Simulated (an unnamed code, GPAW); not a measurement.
# Polarisability and absorbance of two-dimensional SnSe2 (model structure), part 2 of 2

Wanted: the polarisability per area and the absorbance of a SnSe2 (model structure) sheet. The structure is a model built here, which may or may not match a known phase. The cell is first relaxed with the unnamed code.

GPAW 26.7.0; DFT, revPBE, plane-wave PAW (GPAW data sets), scalar-relativistic, RPA, optical limit.

So far: Starting point; Relaxation.

### 3. Ground state

The self-consistent density comes first; it also tells whether there is a gap, which decides the occupations and the need for a Drude term.

This step: DFT, revPBE, plane-wave PAW (GPAW data sets), scalar-relativistic, ground state (GPAW 26.7.0).

The cell differs from the one that the last finished run ended in (c 29.639 → 19.064 Å).

Input file gs.py:

```python
from ase import Atoms
from ase.dft.bandgap import bandgap
from gpaw import GPAW, PW, FermiDirac

atoms = Atoms(['Sn', 'Se', 'Se'],
              cell=[[3.901715301215, 0.000000000000, 0.000000000000],
                    [-1.950857650608, 3.378984569187, 0.000000000000],
                    [0.000000000000, 0.000000000000, 19.064441600000]],
              scaled_positions=[[0.333333333333, 0.666666666667, 0.500000000000],
                                [0.000000000000, 0.000000000000, 0.583726985900],
                                [0.666666666667, 0.333333333333, 0.416273014100]],
              pbc=[True, True, False])
atoms.calc = GPAW(mode=PW(400), xc='revPBE', kpts={'size': (7, 7, 1), 'gamma': True},
                  occupations=FermiDirac(0.05), maxiter=150, txt='gs.txt')
print('energy (eV)', atoms.get_potential_energy())
print('Fermi level (eV)', atoms.calc.get_fermi_level())
print('valence electrons', atoms.calc.get_number_of_electrons())
print('gap (eV)', bandgap(atoms.calc, output=None)[0])
print('direct gap (eV)', bandgap(atoms.calc, direct=True, output=None)[0])
atoms.calc.write('gs.gpw')
```

Command:

```sh
OMP_NUM_THREADS=1 python gs.py
```

Numbers of over 12 decimals in the logs are rounded to 6 here.

Output:

```text
__  _  _
 | _ |_)|_||  |
 |__||  | ||/\| - 26.7.0

Versions:
  Python: 3.12.14
  ASE:    3.29.0
  Numpy:  2.5.5
  Scipy:  1.18.1
  Libxc:  7.0.0

Input parameters:
  mode=PW(ecut=400.0),
  kpts=MonkhorstPack(size=(7, 7, 1), gamma=True),
  maxiter=150,
  occupations=Occupations(name='fermi-dirac', width=0.05, fixmagmom=False),
  xc=XC(name='revPBE')

Diagonalizing LCAO Hamiltonian
Converting LCAO to pw mode

       Se
         Sn

             Se

Atoms  # Å, Bohr magnetons
|   | symbol |         x |        y |         z |    initial magnetic moments |
| 0 |     Sn | -0.000000 | 2.252656 |  9.532221 | ( 0.0000,  0.0000,  0.0000) |
| 1 |     Se |  0.000000 | 0.000000 | 11.128429 | ( 0.0000,  0.0000,  0.0000) |
| 2 |     Se |  1.950858 | 1.126328 |  7.936013 | ( 0.0000,  0.0000,  0.0000) |

Unit cell  # Å
| periodic |         x |        y |         z |   lengths |     angles |
|      yes |  3.901715 | 0.000000 |  0.000000 |  3.901715 |  90.000000 |
|      yes | -1.950858 | 3.378985 |  0.000000 |  3.901715 |  90.000000 |
|       no |  0.000000 | 0.000000 | 19.064442 | 19.064442 | 120.000000 |

Number of symmetries: 6
Symmetry operations  # r_c * U_cc + t_c -> r_c
|   | kind |            matrix            |
| 0 |  σ   |  1, 1, 0,  0,-1, 0,  0, 0, 1 |
| 1 |  E   |  1, 0, 0,  0, 1, 0,  0, 0, 1 |
| 2 |  C3  |  0, 1, 0, -1,-1, 0,  0, 0, 1 |
| 3 |  σ   |  0,-1, 0, -1, 0, 0,  0, 0, 1 |
| 4 |  σ   | -1, 0, 0,  1, 1, 0,  0, 0, 1 |
| 5 |  C3  | -1,-1, 0,  1, 0, 0,  0, 0, 1 |

BZ-sampling:
  Number of BZ points: 49
  Number of IBZ points: 8

  Monkhorst-Pack size: [7, 7, 1]
  Monkhorst-Pack shift: [0, 0, 0]

K-points  # in reciprocal-cell coordinates
|   |                                coordinates |     weight |
| 0 | (  0.00000000,   0.00000000,   0.00000000) | 0.02040816 |
| 1 | (  0.14285714,   0.00000000,   0.00000000) | 0.12244898 |
| 2 | (  0.28571429,  -0.14285714,   0.00000000) | 0.12244898 |
| 3 | (  0.28571429,   0.00000000,   0.00000000) | 0.12244898 |
| 4 | (  0.42857143,  -0.14285714,   0.00000000) | 0.24489796 |
| 5 | (  0.42857143,   0.00000000,   0.00000000) | 0.12244898 |
| 6 | (  0.42857143,   0.28571429,   0.00000000) | 0.12244898 |
| 7 | (  0.42857143,   0.42857143,   0.00000000) | 0.12244898 |

Plane wave coefficients: 4599
Cutoff: 400.0 eV

Spin-components: 1 (collinear spins)
Bands:           17
Projectors:      16
Spin-degeneracy: 2
Datatype:        complex128

Parallelization:
  kpt:    1
  domain: 1
  band:   1

Density:
  Valence electrons: 26.0
  Components: 1
  Grid points: [18 18 90]
  Charge: 0.0  # |e|

Potential:
  Grid points: [18 18 90]

species:
  Sn:
    name:    Tin
    id:
    Z:       50.0
    valence: 14
    core:    36
    charge:  0.0  # [|e|]
    compensation charges:
      type: gauss
      rc: 0.38  # [Å]
      lmax: 2
    cutoffs:
      filter: 2.23  # [Å]
      core: 2.35  # [Å]
    projectors
    | kind |    occ | energy [eV] | rcut [Å] |
    |   5s |  2.000 |     -10.469 |    1.201 |
    |   5p |  2.000 |      -3.642 |    1.270 |
    |   4d | 10.000 |     -25.826 |    1.185 |
    |    s |        |      16.742 |    1.201 |
    |    p |        |      23.569 |    1.270 |
    |    d |        |       1.385 |    1.185 |

    Using partial waves for Sn as LCAO basis

  Se:
    name:    Selenium
    id:
    Z:       34.0
    valence: 6
    core:    28
    charge:  0.0  # [|e|]
    compensation charges:
      type: gauss
      rc: 0.27  # [Å]
      lmax: 2
    cutoffs:
      filter: 1.77  # [Å]
      core: 2.67  # [Å]
    projectors
    | kind |    occ | energy [eV] | rcut [Å] |
    |   4s |  2.000 |     -17.218 |    0.847 |
    |   4p |  4.000 |      -6.473 |    1.005 |
    |    s |        |       9.994 |    0.847 |
    |    p |        |      20.738 |    1.005 |
    |    d |        |       0.000 |    0.847 |

    Using partial waves for Se as LCAO basis

Reference energy: -300233.338785  # eV

eigensolver:
  PPCG
  Converge bands: occupied
  niter=2

density mixing:
  MSR1-Mixer
  Pratt-step length: 0.05
  Maximum mixing coefficient: 0.75
  Old densities: 10
  SVD Regularization: 0.005
  Good broyden scale: 1.0
  Trust region scale: 1.0
  Backstep threshold: 4.0
  History deletion threshold: 6.0
  Fourier metric: weight=20.0, sigma=0.015

occupation numbers:
  Fermi-Dirac:
    width: 0.0500  # eV

poisson solver:
  ecut: 3200.0  # eV

xc functional:
  name: revPBE with 2 nearest neighbor stencil

convergence criteria:
- Maximum [total energy] change in last 3 cyles: 0.0005 eV / valence electron
- Maximum integral of absolute [dens]ity change: 0.0001 electrons / valence electron
- Maximum integral of absolute [eigenst]ate change: 4e-08 eV^2 / valence electron
maximum number of iterations: 150

SCF iterations
|iter     |      energy | eigst |  dens |
|iter:   1||  -11.376302 | +0.00 |       |
|iter:   2||  -11.320530 | -1.96 | -1.21 |
|iter:   3||  -11.144796 | -1.92 | -1.25 |
|iter:   4||  -11.139681 | -2.46 | -1.69 |
|iter:   5||  -11.140958c| -3.72 | -2.20 |
|iter:   6||  -11.140783c| -4.05 | -2.55 |
|iter:   7||  -11.140821c| -5.07 | -3.27 |
|iter:   8||  -11.140825c| -5.95 | -3.87 |
|iter:   9||  -11.140826c| -6.66 | -4.52c|
|iter:  10||  -11.140826c| -7.47c| -5.00c|

Converged in 10 steps
Energy contributions relative to reference atoms: (reference = -300233.338785)

Energy contributions:
  Kinetic:          20.000436
  Coulomb:         -19.151166
  Zero:             -0.109413
  External:          0.000000
  Xc:              -11.880671
  Entropy:          -0.000023
  Spinorbit:         0.000000
  ----------------------------
  Free energy:     -11.140837
  Extrapolated:    -11.140826

dipole moment: (-8.102181, -11.893412, 0.000151)  # |e|*Ang

Fermi level: -2.150
Eigenvalues  # (at kpt = [0.000, 0.000, 0.000])
| band index |      eig [eV] | occ [0-2] |
|          0 |       -23.711 |     2.000 |
|        ... |               |           |
|          5 |       -15.767 |     2.000 |
|          6 |       -14.541 |     2.000 |
|          7 |        -8.039 |     2.000 |
|          8 |        -3.550 |     2.000 |
|          9 |        -3.082 |     2.000 |
|         10 |        -3.082 |     2.000 |
|         11 |        -2.712 |     2.000 |
|         12 |        -2.712 |     2.000 |
|         13 |        -1.125 |     0.000 |
|         14 |         0.459 |     0.000 |
|         15 |         1.935 |     0.000 |
|         16 |         1.935 |     0.000 |

Gap: 0.939 eV
Transition (v -> c):
  (s=0, k=1, n=12, [0.14, 0.00, 0.00]) -> (s=0, k=5, n=13, [0.43, 0.00, 0.00])
Direct/indirect transitions are different
Direct gap: 1.207 eV
Transition at: (s=0, k=5, n=12, [0.43, 0.00, 0.00])
vacuum-level: 3.402  # V

--- standard output ---
energy (eV) -11.140826
Fermi level (eV) -2.150082
valence electrons 26.0
gap (eV) 0.938832
direct gap (eV) 1.207264
```

This step gave:

```
energy                 : -11.14 eV
Fermi energy           : -2.150 eV
gap on the k-mesh      : 0.9388 eV
direct gap on the mesh : 1.207 eV
electrons              : 26
```

There is a gap, 0.94 eV on this mesh (points off the mesh can give less), so no carriers' term is needed.

### 4. Bands for the response

At the fixed density, many empty bands are solved on the mesh of the response, since the spectrum sums over them.

This step: DFT, revPBE, plane-wave PAW (GPAW data sets), scalar-relativistic, bands at fixed density (GPAW 26.7.0).

Input file nscf.py:

```python
from ase.dft.bandgap import bandgap
from gpaw import GPAW, FermiDirac

calc = GPAW('gs.gpw').fixed_density(kpts={'size': (18, 18, 1), 'gamma': True}, nbands=59, convergence={'bands': 53},
                                    occupations=FermiDirac(0.001), txt='nscf.txt')
print('gap (eV)', bandgap(calc, output=None)[0])
print('direct gap (eV)', bandgap(calc, direct=True, output=None)[0])
print('top band over the Fermi level (eV)', min(calc.get_eigenvalues(kpt=k)[52] for k in range(len(calc.get_ibz_k_points()))) - calc.get_fermi_level())
calc.write('full.gpw', mode='all')
```

Command:

```sh
OMP_NUM_THREADS=1 python nscf.py
```

Output:

```text
Diagonalizing LCAO Hamiltonian
Converting LCAO to pw mode
convergence criteria:
- Maximum integral of absolute [eigenst]ate change: 4e-08 eV^2 / valence electron
maximum number of iterations: 150

SCF iterations
|iter     |      energy | eigst |  dens |
|iter:   1||             | +3.50 |       |
|iter:   2||             | +2.11 |       |
|iter:   3||             | +1.19 |       |
|iter:   4||             | +0.01 |       |
|iter:   5||             | -1.01 |       |
|iter:   6||             | -1.91 |       |
|iter:   7||             | -2.68 |       |
|iter:   8||             | -3.46 |       |
|iter:   9||             | -4.16 |       |
|iter:  10||             | -4.87 |       |
|iter:  11||             | -5.55 |       |
|iter:  12||             | -6.24 |       |
|iter:  13||             | -6.80 |       |
|iter:  14||             | -7.37 |       |
|iter:  15||             | -7.60c|       |
SCF steps: 15
  __  _  _
 | _ |_)|_||  |
 |__||  | ||/\| - 26.7.0

Versions:
  Python: 3.12.14
  ASE:    3.29.0
  Numpy:  2.5.5
  Scipy:  1.18.1
  Libxc:  7.0.0

Input parameters:
  mode=PW(ecut=400.0),
  convergence={'bands': 53},
  gpts=array([18, 18, 90]),
  kpts=MonkhorstPack(size=(18, 18, 1), gamma=True),
  maxiter=150,
  nbands=59,
  occupations=Occupations(name='fermi-dirac', width=0.001, fixmagmom=False),
  parallel={},
  xc=XC(name='revPBE')

--- standard output ---
gap (eV) 0.852011
direct gap (eV) 1.138364
top band over the Fermi level (eV) 18.096820
```

Numbers from this step:

| Quantity | Value |
| --- | --- |
| gap on the k-mesh | 0.8520 eV |
| direct gap on the mesh | 1.138 eV |

### 5. Dielectric function, RPA

Transitions between filled and empty bands, summed over the zone, give the optical response, so mesh, band count and broadening shape it.

The induced potential is part of this response.

This step: DFT, revPBE, plane-wave PAW (GPAW data sets), scalar-relativistic, RPA, optical limit (GPAW 26.7.0).

Input file df.py:

```python
from gpaw.response.df import DielectricFunction

df = DielectricFunction('full.gpw', frequencies={'type': 'nonlinear', 'domega0': 0.03, 'omega2': 8},
                        ecut=30,
                        eta=0.1,
                        nbands=53,
                        truncation='2D',
                        txt='df.txt')
for direction in ['x', 'z']:
    df.get_polarizability(xc='RPA', direction=direction, filename=f'df_{direction}.csv')
```

Command:

```sh
OMP_NUM_THREADS=1 python df.py
```

Output:

```text
Using integrator: PointIntegrator
NonLinearFrequencyDescriptor(from 0.000 to 41.402 eV, 440 points)
Nonperiodic BCs:  [False False  True]
Using integrator: PointIntegrator
NonLinearFrequencyDescriptor(from 0.000 to 41.402 eV, 440 points)
Nonperiodic BCs:  [False False  True]

Calculating chi0 body with:
    Ground state adapter containing:
    Number of spins: 1
    Number of kpoints: 324
    Number of irreducible kpoints: 37
    Number of completely occupied states: 13
    Number of partially occupied states: 13

    Linear response parametrization:
    q_c: [0.0, 0.0, 0.0]
    Number of frequency points: 440
    Planewave cutoff: 30.0
    Number of bands: 53
    Number of planewaves: 95
    Broadening (eta): 0.1

Integrating chi0 body.

Symmetries of q_c:
    Direct symmetries (Uq -> q): 6
    Indirect symmetries (TUq -> q): 6
In total 12 allowed symmetries.

37 groups of equivalent kpoints. 88.580247% reduction.

Integral kind: spectral function

Calculating chi0 optical extensions with:
    Ground state adapter containing:
    Number of spins: 1
    Number of kpoints: 324
    Number of irreducible kpoints: 37
    Number of completely occupied states: 13
    Number of partially occupied states: 13

    Linear response parametrization:
    Number of frequency points: 440
    Planewave cutoff: 30.0
    Number of bands: 53
    Number of planewaves: 95
    Broadening (eta): 0.1
Integrating chi0 head and wings.

Symmetries of q_c:
    Direct symmetries (Uq -> q): 6
    Indirect symmetries (TUq -> q): 6
In total 12 allowed symmetries.

37 groups of equivalent kpoints. 88.580247% reduction.

Integral kind: spectral function wings
```

Read-outs, printed or worked out from the files:

```
static polarisability along x : 4.578 Å
```

The absorbance of the free sheet, E ∥ x has structure finer than the step of the table below, so its rows give means over 0.5 eV, whole bins alone (the curve runs from 0 to 18.0 eV). Peaks (eV: height): 3.26: 16.5, 4.65: 17.6, 6.28: 15.5, 8.39: 9.20.

Sum at mesh points, not converged in k; values under the direct gap are tails of Lorentzian lines. The absorbance of the free sheet, E ∥ x by photon energy; means over each step:

```tsv
photon energy (eV)	absorbance of the free sheet, E ∥ x (%)
0.5	0.0183
1.0	0.140
1.5	0.924
2.0	2.96
2.5	5.01
3.0	9.80
3.5	12.0
4.0	11.9
4.5	15.8
5.0	12.2
5.5	11.2
6.0	13.0
6.5	11.5
7.0	6.59
7.5	4.35
8.0	5.28
8.5	8.75
9.0	7.71
9.5	6.82
10.0	4.71
10.5	4.38
11.0	4.72
11.5	4.68
12.0	3.91
12.5	3.89
13.0	3.13
13.5	3.71
14.0	3.60
14.5	3.62
15.0	3.46
15.5	3.04
16.0	2.47
16.5	2.04
17.0	1.97
17.5	2.37
```

The Im polarisability per area has structure finer than the step of the table below, so its rows give means over 0.5 eV, whole bins alone (the curve runs from 0 to 18.0 eV). Peaks (eV: height): E ∥ x 3.26: 9.59, 4.65: 7.27, 6.28: 4.62; E ∥ z 17.61: 1.48.

Sum at mesh points, not converged in k; values under the direct gap are tails of Lorentzian lines. Im polarisability per area against photon energy; means over each step:

```tsv
photon energy (eV)	E ∥ x (Å)	E ∥ z (Å)
0.5	0.0520	2.2e-4
1.0	0.205	4.7e-4
1.5	0.947	7.8e-4
2.0	2.37	0.00141
2.5	3.33	0.00538
3.0	5.72	0.0104
3.5	6.26	0.0103
4.0	5.31	0.00869
4.5	6.63	0.0106
5.0	4.40	0.0295
5.5	3.61	0.0314
6.0	3.94	0.0265
6.5	3.20	0.0404
7.0	1.59	0.0675
7.5	0.955	0.0961
8.0	1.09	0.148
8.5	1.78	0.155
9.0	1.47	0.195
9.5	1.22	0.136
10.0	0.780	0.124
10.5	0.686	0.127
11.0	0.708	0.125
11.5	0.672	0.168
12.0	0.534	0.183
12.5	0.510	0.195
13.0	0.390	0.305
13.5	0.449	0.403
14.0	0.419	0.391
14.5	0.407	0.367
15.0	0.375	0.423
15.5	0.319	0.515
16.0	0.249	0.719
16.5	0.198	0.957
17.0	0.186	1.17
17.5	0.218	1.40
```

### 6. Outcome

```
static polarisability along x : 4.58 Å
```

What this shows: At this level (revPBE, RPA) the SnSe2 sheet has a static in-plane polarisability of 4.58 Å and absorbs 5.1 % of green light at normal incidence. On the mesh the gap is 0.85 eV and the least direct gap 1.14 eV, so on this mesh the band edges lie at different points. Excitons and phonon-assisted transitions are missing; revPBE gaps are as a rule too small, which pulls the onset down and the polarisability up. Spin-orbit coupling is left out although heavy atoms are present. The curves end at 18 eV, about where the summed bands run out. GPAW gives the polarisability directly, with the Coulomb interaction cut off across the sheet. The sum runs over mesh points 0.10 Å⁻¹ apart with no interpolation, so peaks are partly noise of the mesh; over so small a direct gap single mesh points weigh heavily, so ε∞, n and their changes from run to run can be far off.

[Machine, clock and banner lines and Python warnings are left out of the logs.]

[Logs are printed without paths, hosts, clocks, repeated set-up lines and the standing remarks that a program may print on its own settings, such as how far it seeks lower states.]

[Hosts, paths, dates, database ids (printed as entryN), source tags and the programs' standing remarks are cut or masked in the printed files.]
